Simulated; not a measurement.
# Relaxing ThTi2O6 (C2/m) (72 atoms), part 2 of 2

Aim: bring ThTi2O6 (C2/m) (72 atoms) to a nearby minimum of the energy and see what moves.

Kohn-Sham DFT, PBE, norm-conserving pseudopotentials, plane waves.

The cell: 8 Th, 16 Ti and 48 O. The Brillouin zone is sampled at Γ only, in a cell whose shortest periodic width is 8 Å. No spin–orbit coupling is included.

So far. Step 3 (Relaxation): The relaxation changed the energy by -59.3 meV/atom, and atoms moved by 0.10 Å r.m.s., 0.25 Å at most.

### 5. Single point at the relaxed geometry

The electronic structure is read at the final geometry, in a run of its own.

File input.yaml:

```yaml
crystal:
  lattice:
    - [9.822, 0.0, 0.0]
    - [0.0, 7.648, 0.0]
    - [-6.78784, 0.0, 12.32665]
  atoms:
    - { symbol: Th, position: [0.99948, 7.0e-05, 0.99971] }
    - { symbol: Th, position: [0.5003, 0.24998, 0.99998] }
    - { symbol: Ti, position: [0.82291, 0.99982, 0.19512] }
    - { symbol: Ti, position: [0.17656, 0.00018, 0.30443] }
    [... 62 atom lines left out ...]
    - { symbol: O, position: [0.47772, 0.75022, 0.65581] }
    - { symbol: O, position: [0.52172, 0.74983, 0.84369] }
    - { symbol: O, position: [0.65614, 0.50023, 0.55309] }
    - { symbol: O, position: [0.34337, 0.49971, 0.94635] }
    - { symbol: O, position: [0.1563, 0.74988, 0.55303] }
    - { symbol: O, position: [0.84316, 0.7501, 0.94638] }
kpoints:
  mp_grid: { grid: [1, 1, 1] }
hamiltonian:
  xc: pbe
  pseudopotentials: { kind: nc, accuracy: standard }
scf:
  occupations: { method: fixed }
output:
  forces: true
  stress: true
  populations: true
  dos:
    method: { smearing: { sigma: 0.08 } }
    de: 0.1
    projected: { site_lists: { O: [O], Th: [Th], Ti: [Ti] } }
  eigenvalues: true
  write_density: true
  write_potential: true
  volumetric_format: npy
```

Started as:

```sh
$ dft run input.yaml --threads 8 --pin off --max-ram 15872MiB --backend cpu --events-out ev --progress --plain --runs-dir out
```

Numbers of over 12 decimals in the logs are rounded to 6 here.

What it wrote:

```text
Th: projections on atomic orbitals take those of the free atom [Xe 4f14] 5d10 5f0 6s2 6p6 6d2 7s2, of charge +0.00 (hamiltonian.pseudopotentials.projection_atoms)
[...]
Crystal: 72 atoms, lattice volume = 925.961 Å³
Basis set: ecut = 1142.878222 eV, 81139 PW (Γ), exchange–correlation on 240×180×320 points (8 copies of the dense FFT grid, shifted against one another)
Bands: 400, of which v1, the nominal top of the filled ones, is band 328 counted from 1 (327 counted from 0)
Symmetry: 1 space group operations
[...]
k-points: 1
[...]
SCF iter   1: F=—  HF=-85378.672372 eV  |F-HF|=—  |Δ(HF+E_count)|=         —  Δρ=9.85e-2  dr2=1.87e2  ethr=3.10e-3  ⟨swp⟩=5.0  Hψ=1485  notcnv=0  defer=52
[...]
SCF iter  14: F=-85342.068145 eV  HF=-85342.068145 eV  |F-HF|=1.82e-8  |Δ(HF+E_count)|=   5.63e-8  Δρ=1.81e-6  dr2=3.38e-8  ethr=1.52e-11  ⟨swp⟩=15.0  Hψ=3876  notcnv=0
SCF 1 converged in 14 iterations: F = -85342.068145 eV  dr2 = 3.38e-8
SCF converged after 14 iterations
Free energy (F): -85342.068145 eV
[...]
Internal energy: -85342.068145 eV  (E = F + TS)
E sigma→0 (E₀):  -85342.068145 eV
Fermi energy:    9.297806 eV
[...]
--- Forces (eV/Å), atoms counted from 1 ---
  atom   1  Th     0.00379357     0.00220269     0.00010661
  atom   2  Th    -0.00008597    -0.00058031    -0.00102502
  atom   3  Ti     0.00489017     0.00388289    -0.01606944
  atom   4  Ti    -0.00339406    -0.00029288     0.00932950
  atom   5  Ti     0.00564549    -0.00021401    -0.00991524
  atom   6  Ti    -0.00454877    -0.00147584     0.00432685
  atom   7  O      0.00473013    -0.00202065    -0.00207049
  atom   8  O     -0.00627885    -0.00058623     0.00328000
  atom   9  O      0.00644829    -0.00032169    -0.00706151
  atom  10  O     -0.00332990     0.00118236     0.00087147
  atom  11  O     -0.00409144     0.00029266     0.00566495
  atom  12  O     -0.00183472     0.00036918    -0.00223158
  atom  13  O     -0.00011270     0.00168135     0.00771983
  atom  14  O      0.00563318     0.00186203    -0.00575821
[...]
atom  71  O     -0.00171626    -0.00021492     0.00077227
  atom  72  O      0.00023753     0.00251184    -0.00130212
  max |Σ_I F_I| component: 5.71e-5 eV/Å
--- Stress (GPa, compression-positive) ---
        4.281157      -0.001102      -0.569033
       -0.001102       0.653646       0.000129
       -0.569033       0.000129       2.356497
  P = ⅓ Tr σ = 2.4304 GPa (24.304 kbar)
--- Band table (eV) ---
[...]
--- Löwdin populations: 72 sites ---
  site symbol       q [e]
     0     Th     20.7972
     1     Th     20.7973
     2     Ti     10.6377
[...]
71      O      6.5629
  spilling = 0.002452 (of n_electrons = 656.000000)
```

Wall time 36 s (8 threads of Intel Xeon at 2.60GHz (Ice Lake), shared host); peak memory 4.5 GiB; 4.2 min of CPU time.

The run gave:

```yaml
free_energy: -85342.0681 eV
free_energy_per_atom: -1185.3065 eV/atom
scf_cycles: 14
pressure: 2.43 GPa
r_m_s_force_component: 0.00497 eV/Å
longest_force: 0.02069 eV/Å
fermi_energy: 9.298 eV
spacing_of_highest_filled_and_lowest_empty_level: 3.133 eV
spilling_of_the_projection: 0.002452
```

Löwdin charges by element and coordination (they lack the spilled electrons, 0.022 e an atom on average):

```csv
element,coordination,atoms,mean charge (e),spread,least,most
O,all,48,-0.621,0.0527,-0.691,-0.563
O,3,32,-0.586,0.0229,-0.609,-0.563
O,4,16,-0.691,2.0e-4,-0.691,-0.690
Th,all,8,1.20,0,1.20,1.20
Ti,all,16,1.36,1.0e-4,1.36,1.36
```

Density of states as counts of states in windows of 1 eV (from the Fermi level), total and the larger projections:

```csv
from (eV),to (eV),total,O p,Ti d
-10,-5,0.0,0.0,0.0
-5,-4,12.0,8.6,1.9
-4,-3,73.8,53.1,12.7
-3,-2,50.2,36.6,8.4
-2,-1,72.6,59.9,6.3
-1,0,76.6,68.1,2.7
0,1,2.7,2.4,0.0
1,3,0.0,0.0,0.0
3,4,40.5,3.9,34.2
4,5,55.5,9.4,41.5
```

The curve was stored every 0.10 eV, coarse against its broadening of 0.08 eV, so these counts are rough.

With fixed occupations the program's Fermi level is the highest filled level; weight inside the gap is the broadening of levels at its edges.

Between -26 and -10 eV lie 144 more states.

The stored curve holds about 432 of the 656 electrons; the rest, give or take the few that broadening carries across the Fermi level, lie in deeper levels below its range.

The levels nearest the highest filled one (over half full), pooled over k-points and spins:

```csv
level less the highest filled one (eV),occupation
-0.262,2
-0.154,2
-0.0986,2
-0.0548,2
-0.0545,2
0,2
3.13,0
3.23,0
3.34,0
3.38,0
3.44,0
3.51,0
```

Electrostatic potential energy in the ac plane at fractional y = 0.000, with atoms of Th and Ti and O within 0.2 Å of it. With pseudopotentials it is smooth inside the atoms' cores, unlike the true potential.

Values in eV, 13 rows by 16 columns, each cell a mean:
```
-41  -3  12  14   5 -43 -13  12  14  15  15  15  13   6 -23 -59
-27  -5   4 -10  -2   4  14  15  16  16  16  13  10  11   8   2
-17 -10 -80 -74  -4  12  15  16  16  16   6 -43 -17   9   8  -2
  3   2  -4  -1 -35  -8  15  16  16  16  12   5 -25 -72 -28   4
-18  11  12   5  -4  13  16  16  16  15  12   1 -36 -33  -2 -42
-39 -25   3  12  15  16  16  15  14   6 -38 -14  12  14  10 -10
-46 -34   7  13  13  -6  -3  12  13   8   2  13  14   9 -19 -72
 -8   6  13  11  -1 -31   2  14  15  16  16  15  14   8  -6 -23
-48 -10 -38 -62  -8  11  15  16  16  16  13 -11  -9  12  12  -4
  8  -8 -53 -26  -1   5  15  16  16  15   5 -24  -5 -17  -8   6
-19  10  11  -2 -42  -2  15  16  16  16  14   3 -57 -86 -20 -23
 -3   2   9  12  14  16  16  15  15  14   0  -5   1   7   7 -16
-55 -50   3  12  15  15  13  13  13   1 -37  -2  14  12  -1 -43
```
Columns run along a (9.8 Å; values clipped at the 3rd and 97th percentile), rows up along c (14.1 Å). Atoms in or near the plane, at fractional coordinates: Th at (0.00, 0.00), Ti at (0.82, 0.20), Ti at (0.18, 0.30), O at (0.28, 0.20), O at (0.72, 0.30), O at (0.98, 0.16), O at (0.02, 0.34), O at (0.66, 0.05), O at (0.34, 0.45), Th at (0.00, 0.50), Ti at (0.82, 0.70), Ti at (0.18, 0.80), O at (0.28, 0.70), O at (0.72, 0.80) and more.

Valence density in the ac plane at fractional y = 0.000, with atoms of Th and Ti and O within 0.2 Å of it. It is the smooth field of the valence electrons, not physical close to the nuclei.

Values in e/Å³, 13 rows by 16 columns, each cell a mean:
```
3.7 0.7 0.1 0.1 1.2 4.3 2.8 0.3 0.1 0.2 0.1 0.0 0.0 0.2 1.6 5.2
3.2 2.1 0.6 1.5 1.2 1.1 0.2 0.0 0.0 0.0 0.1 0.3 0.6 0.3 0.2 1.0
2.6 1.5 6.0 5.6 0.9 0.2 0.1 0.0 0.0 0.1 1.1 4.4 3.0 0.4 0.4 1.8
1.2 0.7 1.0 1.3 3.6 2.4 0.3 0.0 0.0 0.1 0.5 0.8 2.6 5.0 2.5 0.8
3.0 0.3 0.2 1.2 1.9 0.4 0.0 0.0 0.0 0.0 0.2 0.7 3.2 2.9 1.5 4.4
3.1 1.7 0.3 0.1 0.0 0.0 0.1 0.1 0.1 1.0 3.9 2.8 0.4 0.1 0.4 1.3
5.6 2.6 0.2 0.0 0.3 2.0 2.0 0.3 0.2 0.9 1.5 0.3 0.0 0.1 1.4 6.8
1.4 0.8 0.2 0.3 1.7 3.4 1.3 0.1 0.0 0.0 0.0 0.0 0.1 0.2 0.7 1.7
4.7 2.2 3.1 4.7 1.1 0.2 0.1 0.0 0.0 0.0 0.4 2.3 2.4 0.4 0.2 2.1
0.6 1.1 4.2 2.6 1.4 1.2 0.2 0.0 0.0 0.1 1.2 3.1 1.6 1.9 1.2 0.7
3.1 0.5 0.3 1.9 4.2 1.8 0.1 0.0 0.0 0.0 0.1 0.4 4.8 5.9 2.3 2.8
1.2 0.4 0.2 0.3 0.2 0.0 0.0 0.0 0.0 0.2 1.5 1.8 0.8 0.4 1.0 2.7
5.3 3.4 0.3 0.0 0.0 0.2 0.4 0.2 0.2 1.6 3.9 1.7 0.1 0.1 0.5 3.8
```
Columns run along a (9.8 Å), rows up along c (14.1 Å). Atoms in or near the plane, at fractional coordinates: Th at (0.00, 0.00), Ti at (0.82, 0.20), Ti at (0.18, 0.30), O at (0.28, 0.20), O at (0.72, 0.30), O at (0.98, 0.16), O at (0.02, 0.34), O at (0.66, 0.05), O at (0.34, 0.45), Th at (0.00, 0.50), Ti at (0.82, 0.70), Ti at (0.18, 0.80), O at (0.28, 0.70), O at (0.72, 0.80) and more.

Mean Löwdin charges: O -0.62, Th +1.20, Ti +1.36 e. The largest share in the top eV of filled states is O p (89 % of the projected weight), and in the lowest eV of empty states Ti d (83 % of the projected weight).

A closer look about Th2, one of the 8 Th atoms: 9 atoms, nearest first, numbered in the order of the input, with positions taken from that point.

```csv
atom,x,y,z,distance (Å),bonds,Löwdin charge (e)
Th2,0.00,0.00,0.00,0.00,8,1.20
O32,1.27,0.00,-1.93,2.31,3,-0.61
O13,-1.28,0.00,1.92,2.31,3,-0.61
O15,1.17,-1.91,0.65,2.34,3,-0.56
O51,1.17,1.91,0.65,2.34,3,-0.56
O34,-1.18,-1.91,-0.66,2.34,3,-0.56
O70,-1.18,1.91,-0.66,2.34,3,-0.56
O7,1.35,0.00,2.47,2.81,4,-0.69
O26,-1.36,0.00,-2.48,2.83,4,-0.69
```

The column of bonds counts only the pairs O-Ti within 2.64 Å, O-Th within 3.18 Å; other neighbours, such as metal atoms beside each other in a compound, aren't counted, and periodic images can show an atom twice.

### 6. Outcome

* energy change in the relaxation: -59.34 meV/atom
* r.m.s. displacement: 0.101 Å
* largest displacement: 0.248 Å
* free energy per atom: -1185.3065 eV/atom
* density: 6.08 g/cm³
* pressure: 2.43 GPa
* r.m.s. force component: 0.00497 eV/Å
* gap (highest filled to lowest empty level): 3.133 eV
* wall time of the 3 DFT runs: 2.1 min

In words: Relaxation lowers the energy by 59.3 meV/atom and moves atoms by 0.10 Å r.m.s.; the r.m.s. force component goes from 0.94 to 0.0050 eV/Å. By the final cutoffs no bond was broken or made. From the first step to the last the energy fell by 4.272 eV, and the largest move was 0.25 Å (O9). The O-Th bonds change most in mean length: from 2.507 Å (spread 0.263) to 2.451 Å (spread 0.213). Counting bonds as in the table, 67 % of O atoms have 3, all Th atoms have 8 and all Ti atoms have 6 bonded neighbours. Between filled and empty levels lie 3.13 eV at Γ alone; the mesh holds the band edges only if they fold onto it, so the gap at this level can be narrower or closed.

**Limits.** The stress is far from hydrostatic: its diagonal is 4.3, 0.7, 2.4 GPa, compression counted positive. The pressure of 2.4 GPa shows the cell to be compressed for this functional.

[Logs are printed without paths, hosts, clocks, repeated set-up lines and the standing remarks that a program may print on its own settings, such as how far it seeks lower states.]

[Hosts, paths, dates, database ids (printed as entryN), source tags and the programs' standing remarks are cut or masked in the printed files.]
